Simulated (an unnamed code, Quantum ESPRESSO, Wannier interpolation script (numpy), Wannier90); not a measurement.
# Spin Hall response of GaCo, part 2 of 2

How well does GaCo turn a charge current into a spin current?

Quantum ESPRESSO and Wannier90; PBE, plane waves, spinors with spin–orbit coupling; Wannier interpolation.

So far. Step 2 (The state with spin–orbit coupling): The largest moment falls to 0.14 μB, under the 0.15 μB that was set as the limit, so the next steps treat the state as non-magnetic and average over time reversal. Step 6 (A changed input): The number of functions must equal the number of projections that were written, unless a subset of them is selected.

### Step 7. Wannier90

Level of this step: PBE plane-wave DFT on spinors with spin-orbit coupling, PseudoDojo norm-conserving fully relativistic potentials; Wannier functions (Wannier90).

The subspace is chosen for smoothness across the zone with the frozen states kept; with no localisation steps the functions are the projections of the trial orbitals on that subspace.

The input, w.win:

```
num_wann = 26
num_bands = 54
exclude_bands = 1-18
dis_win_max = 58.32
dis_froz_max = 21.07
dis_num_iter = 100
dis_conv_tol = 1e-7
dis_mix_ratio = 0.8
num_iter = 0
conv_tol = 1e-6
conv_window = 4
num_print_cycles = 50
guiding_centres = true
spinors = true
spn_formatted = true
write_u_matrices = true
begin projections
f=0.500000,0.500000,0.500000:s;p
f=0.000000,0.000000,0.000000:s;p;d
end projections
begin unit_cell_cart
ang
 2.87800000 0.00000000 0.00000000
 0.00000000 2.87800000 0.00000000
 0.00000000 0.00000000 2.87800000
end unit_cell_cart
begin atoms_frac
Ga 0.50000000 0.50000000 0.50000000
Co 0.00000000 0.00000000 0.00000000
end atoms_frac
mp_grid = 5 5 5
begin kpoints
 0.0000000000 0.0000000000 0.0000000000
 0.0000000000 0.0000000000 0.2000000000
 0.0000000000 0.0000000000 0.4000000000
 ... (the rest of the uniform mesh)
end kpoints
```

On the command line:

```
$ OMP_NUM_THREADS=1 mpirun -n 2 wannier90.x w > wannier90.out
```

The log of the run:

```text
[excerpt: banners, tables of k-points and intermediate centres left out]
                                    SYSTEM
                                    ------
                              Lattice Vectors (Ang)
                    a_1     2.878000   0.000000   0.000000
                    a_2     0.000000   2.878000   0.000000
                    a_3     0.000000   0.000000   2.878000
                   Unit Cell Volume:      23.83814  (Ang^3)
                        Reciprocal-Space Vectors (Ang^-1)
                    b_1     2.183178   0.000000   0.000000
                    b_2     0.000000   2.183178   0.000000
                    b_3     0.000000   0.000000   2.183178
 *----------------------------------------------------------------------------*
 |   Site       Fractional Coordinate          Cartesian Coordinate (Ang)     |
 +----------------------------------------------------------------------------+
 | ga   1   0.50000   0.50000   0.50000   |    1.43900   1.43900   1.43900    |
 | co   1   0.00000   0.00000   0.00000   |    0.00000   0.00000   0.00000    |
 *----------------------------------------------------------------------------*
                                ------------
                                K-POINT GRID
                                ------------
             Grid size =  5 x  5 x  5      Total points =  125
 *---------------------------------- MAIN ------------------------------------*
 |  Number of Wannier Functions               :                26             |
 |  Number of Objective Wannier Functions     :                26             |
 |  Number of input Bloch states              :                54             |
[... cut ...]
 *------------------------------- WANNIERISE ---------------------------------*
[... further iterations ...]
 | Iter  Delta Spread     RMS Gradient      Spread (Ang^2)  |<-- CONV
 +--------------------------------------------------------------------+<-- CONV
 Initial State
      0     0.314E+02     0.0000000000       31.3971226724  <-- CONV
 Final State
  WF centre and spread    1  (  1.439000,  1.439000,  1.439000 )     1.55658852
  WF centre and spread    2  (  1.439000,  1.439000,  1.439000 )     1.55608988
  WF centre and spread    3  (  1.439000,  1.439000,  1.439000 )     1.45696364
  WF centre and spread    4  (  1.439000,  1.439000,  1.439000 )     1.45694629
  WF centre and spread    5  (  1.439000,  1.439000,  1.439000 )     1.45695168
  WF centre and spread    6  (  1.439000,  1.439000,  1.439000 )     1.45695814
  WF centre and spread    7  (  1.439000,  1.439000,  1.439000 )     1.45695168
  WF centre and spread    8  (  1.439000,  1.439000,  1.439000 )     1.45695814
  WF centre and spread    9  ( -0.000000, -0.000000, -0.000000 )     1.71509562
  WF centre and spread   10  ( -0.000000,  0.000000,  0.000000 )     1.71731704
  WF centre and spread   11  (  0.000000, -0.000000,  0.000000 )     1.75180840
  WF centre and spread   12  ( -0.000000, -0.000000,  0.000000 )     1.75522161
  WF centre and spread   13  (  0.000000,  0.000000, -0.000000 )     1.75179871
  WF centre and spread   14  (  0.000000,  0.000000, -0.000000 )     1.75523165
  WF centre and spread   15  ( -0.000000,  0.000000,  0.000000 )     1.75179871
  WF centre and spread   16  (  0.000000,  0.000000,  0.000000 )     1.75523165
  WF centre and spread   17  (  0.000000,  0.000000,  0.000000 )     0.55947901
  WF centre and spread   18  (  0.000000,  0.000000,  0.000000 )     0.56489039
  WF centre and spread   19  (  0.000000, -0.000000,  0.000000 )     0.55586095
  WF centre and spread   20  ( -0.000000, -0.000000, -0.000000 )     0.55763009
  WF centre and spread   21  ( -0.000000, -0.000000,  0.000000 )     0.55586095
  WF centre and spread   22  (  0.000000, -0.000000, -0.000000 )     0.55763009
  WF centre and spread   23  (  0.000000,  0.000000, -0.000000 )     0.55947987
  WF centre and spread   24  (  0.000000, -0.000000,  0.000000 )     0.56488904
  WF centre and spread   25  ( -0.000000,  0.000000,  0.000000 )     0.55585918
  WF centre and spread   26  (  0.000000, -0.000000, -0.000000 )     0.55763172
  Sum of centres and spreads ( 11.512000, 11.512000, 11.512000 )    31.39712267
         Spreads (Ang^2)       Omega I      =    17.834157566
        ================       Omega D      =     0.000094948
                               Omega OD     =    13.562870159
    Final Spread (Ang^2)       Omega Total  =    31.397122672
 Writing checkpoint file w.chk... done
 *---------------------------------------------------------------------------*
 |                               PLOTTING                                    |
 *---------------------------------------------------------------------------*
 All done: wannier90 exiting
```

Read from the output:

| Property | Result |
| --- | --- |
| gauge-invariant spread | 17.83 Å² |
| diagonal spread | 9.49e-5 Å² |
| off-diagonal spread | 13.56 Å² |
| total spread | 31.40 Å² |

### Step 8. Berry-phase sums

Now the model is summed over the zone. Several meshes show the convergence; the finer ones use the symmetry of the state to skip equivalent points.

A script takes Wannier90's subspace and gauge as they are, with no iterations of its own, and reads the exact spin matrices. Pairs of states closer than 0.02 eV are damped in the spin and orbital sums (the key broadening serves the optics alone). Meshes are rounded to multiples of the Wannier mesh, and the results are averaged over the point group, which imposes its zeros and equalities. Vectors are given as (σ_yz, σ_zx, σ_xy). The axis is that of the majority spin, which the programs print as a positive magnetization (up less down electrons); the magnetic moment of electrons points against their spin, so papers that count along it give the other sign.

The input, berry.in:

```
seed = w
model = wannier90
reduce_mesh = true
fermi_energy = 18.07237
temperature = 200
threads = 2
electrons = 12
meshes = 35 35 35  75 75 75  110 110 110
outer_window = 5.75 58.32
frozen_window = 5.75 21.07
broadening = 0.2
```

On the command line:

```
$ python berry.py berry.in
```

The log of the run:

```text
Wannier interpolation of Berry-phase quantities

 bands 54, functions 26, k-points 125 (5 5 5), neighbours 6
 states in the outer window: 46 to 52; frozen: 12 to 16
 subspace: Omega_I = 17.8342 A^2 [...]; least singular value of the projections 3.60e-01; [...]; share on the trial orbitals 0.9694
 total spread 31.3971 A^2
   n      centre (A)                     spread (A^2)
   1    1.4390    1.4390    1.4390     1.5566
   2    1.4390    1.4390    1.4390     1.5561
   3    1.4390    1.4390    1.4390     1.4570
   4    1.4390    1.4390    1.4390     1.4569
   5    1.4390    1.4390    1.4390     1.4570
   6    1.4390    1.4390    1.4390     1.4570
[...]
sums are averaged over 96 operations of the point group (48 with time reversal)
 Fermi level of the model for 12 electrons at 200 K: 18.0577 eV (-15 meV from the typed one)
 model ready after 11 s

 anomalous Hall conductivity at the Fermi level (S/cm)
   mesh            T = 0: yz          zx          xy    |  T: yz          zx          xy       seconds   points summed
   35   35   35          0.0         0.0         0.0  |         0.0         0.0         0.0      30.7     42875
   75   75   75          0.0         0.0         0.0  |         0.0         0.0         0.0      11.5     15000
  110  110  110          0.0         0.0         0.0  |         0.0         0.0         0.0      37.1     45500
 mesh 35 35 35: spin Hall z:xy x:yz y:zx     125.8     125.8     125.8; orbital    1112.8    1112.8    1112.8; Nernst   0.000   0.000   0.000
 mesh 75 75 75: spin Hall z:xy x:yz y:zx     125.9     125.9     125.9; orbital    1117.2    1117.2    1117.2; Nernst   0.000   0.000   0.000
 mesh 110 110 110: spin Hall z:xy x:yz y:zx     121.1     121.1     121.1; orbital    1119.7    1119.7    1119.7; Nernst   0.000   0.000   0.000
 largest part removed by the averaging on the shifted mesh 35 35 35 (noise of model and mesh): ahc 20, shc 35, ohc 39

 at the Fermi level, T = 200 K: states below 12.000, density of states 1.463 /eV a cell
[...]
plasma energies xx yy zz (eV):    4.061    4.061    4.061
[...]
spin Hall conductivity ((hbar/e) S/cm); rows current, columns field
   x         0.0        0.0        0.0
             0.0        0.0      121.1
             0.0     -121.1        0.0
   y         0.0        0.0     -121.1
             0.0        0.0        0.0
           121.1        0.0        0.0
   z         0.0      121.1        0.0
          -121.1        0.0        0.0
             0.0        0.0        0.0
 orbital (atom-centred) Hall conductivity ((hbar/e) S/cm); rows current, columns field
   x         0.0        0.0        0.0
             0.0        0.0     1119.7
             0.0    -1119.7        0.0
   y         0.0        0.0    -1119.7
             0.0        0.0        0.0
          1119.7        0.0        0.0
   z         0.0     1119.7        0.0
         -1119.7        0.0        0.0
             0.0        0.0        0.0
[...]
done after 90 s
```

It took 90 s on 2 threads; peak memory 0.4 GiB; 3 min of CPU time.

The model could not be held against a path, so its sums are not taken as properties.

Read from the output:

```yaml
least_singular_value_of_the_projections: 0.3603
```

### Step 9. Spin Hall conductivity by postw90

postw90 gives one component by its own formula, as a check of size and sign.

The input, w.win:

```
(the same file with)
berry = true
berry_task = shc
shc_method = qiao
berry_kmesh = 20 20 20
shc_alpha = 1
shc_beta = 2
shc_gamma = 3
kubo_adpt_smr = false
kubo_smr_fixed_en_width = 0.02
fermi_energy_min = 17.0724
fermi_energy_max = 19.0724
fermi_energy_step = 0.1
```

On the command line:

```
$ OMP_NUM_THREADS=1 mpirun -n 2 postw90.x w > shc.out
```

The log of the run:

```text
[excerpt: banners, tables of k-points and intermediate centres left out]
                                    SYSTEM
                                    ------
                              Lattice Vectors (Ang)
                    a_1     2.878000   0.000000   0.000000
                    a_2     0.000000   2.878000   0.000000
                    a_3     0.000000   0.000000   2.878000
                   Unit Cell Volume:      23.83814  (Ang^3)
                        Reciprocal-Space Vectors (Ang^-1)
                    b_1     2.183178   0.000000   0.000000
                    b_2     0.000000   2.183178   0.000000
                    b_3     0.000000   0.000000   2.183178
 *----------------------------------------------------------------------------*
 |   Site       Fractional Coordinate          Cartesian Coordinate (Ang)     |
 +----------------------------------------------------------------------------+
 | ga   1   0.50000   0.50000   0.50000   |    1.43900   1.43900   1.43900    |
 | co   1   0.00000   0.00000   0.00000   |    0.00000   0.00000   0.00000    |
 *----------------------------------------------------------------------------*
 *-------------------------------- POSTW90 -----------------------------------*
 |  Number of Wannier Functions               :                26             |
 |  Number of electrons per state             :                 1             |
 |  Scissor shift applied to conduction bands :             0.000             |
 |  Number of valence bands                   :       not defined             |
 |  Fermi energy     :      21 steps from   17.072 to   19.072 eV             |
 |  Output verbosity (1=low, 5=high)          :                 1             |
 |  Timing Level (1=low, 5=high)              :                 1             |
[... cut ...]
 +----------------------------------------------------------------------------+
 | Completeness relation is fully satisfied [Eq. (B1), PRB 56, 12847 (1997)]  |
 +----------------------------------------------------------------------------+
 |                  b_k Vectors (Ang^-1) and Weights (Ang^2)                  |
 |                  ----------------------------------------                  |
 |            No.         b_k(x)      b_k(y)      b_k(z)        w_b           |
 |            ---        --------------------------------     --------        |
 +----------------------------------------------------------------------------+
 |                           b_k Directions (Ang^-1)                          |
 |                           -----------------------                          |
 |            No.           x           y           z                         |
 |            ---        --------------------------------                     |
 +----------------------------------------------------------------------------+
 Reading restart information from file w.chk :
 written on   at 20:49:07 ... done
 Reading overlaps from w.mmn in get_AA_R
 Reading spin matrices from w.spn in get_SS_R : Created
 Reading spin matrices from w.spn in get_SHC_R : Created
 Reading overlaps from w.mmn in get_SHC_R
 Properties calculated in module  b e r r y
   * Spin Hall Conductivity
     Qiao's SHC (Phys.Rev.B 98.214402)
     Fermi energy scan
 Calculation started
 Interpolation grid: 20 20 20
 Using fixed smearing
       fixed smearing width    0.020 eV
 Output data files related to Spin Hall conductivity:
   * w-shc-fermiscan.dat
 All done: postw90 exiting
```

T = 0 K, mesh [20, 20, 20]. Table of spin Hall conductivity, z:xy by shift of the Fermi energy, zero at the Fermi energy typed for the model:

| shift of the Fermi energy (eV) | spin Hall conductivity, z:xy ((hbar/e) S/cm) |
| --- | --- |
| -1.000 | -140 |
| -0.900 | 396 |
| -0.800 | 335 |
| -0.700 | 438 |
| -0.600 | 94.7 |
| -0.500 | -721 |
| -0.400 | 121 |
| -0.300 | 186 |
| -0.200 | 152 |
| -0.100 | 321 |
| 0.000 | 124 |
| 0.100 | 130 |
| 0.200 | 128 |
| 0.300 | 105 |
| 0.400 | 795 |
| 0.500 | 143 |
| 0.600 | 57.4 |
| 0.700 | 27.3 |
| 0.800 | 49.2 |
| 0.900 | -1034 |
| 1.000 | -72.1 |

The scan is centred on the Fermi energy typed for the model. At zero temperature and on this coarse mesh it is a rough check.

### Step 10. Summary of results

- Hall conductivities: none obtained

**Reading.** No Hall value is taken from this chain: the model could not be checked on a path, as told above.

[Logs and program files are shortened in this print: banners, set-up blocks, solver, clock and traceback lines can be left out without a mark of their own.]

[Logs are printed without paths, hosts, clocks, repeated set-up lines and the standing remarks that a program may print on its own settings, such as how far it seeks lower states.]

[Hosts, paths, dates, database ids (printed as entryN), source tags and the programs' standing remarks are cut or masked in the printed files.]

[Where a cell is said to come from a database of computed structures, the database is the Materials Project.]

[Lattice constants of own cells that a recipe calls measured were typed without a cited source.]

[This study's Quantum ESPRESSO runs used version 7.5.]
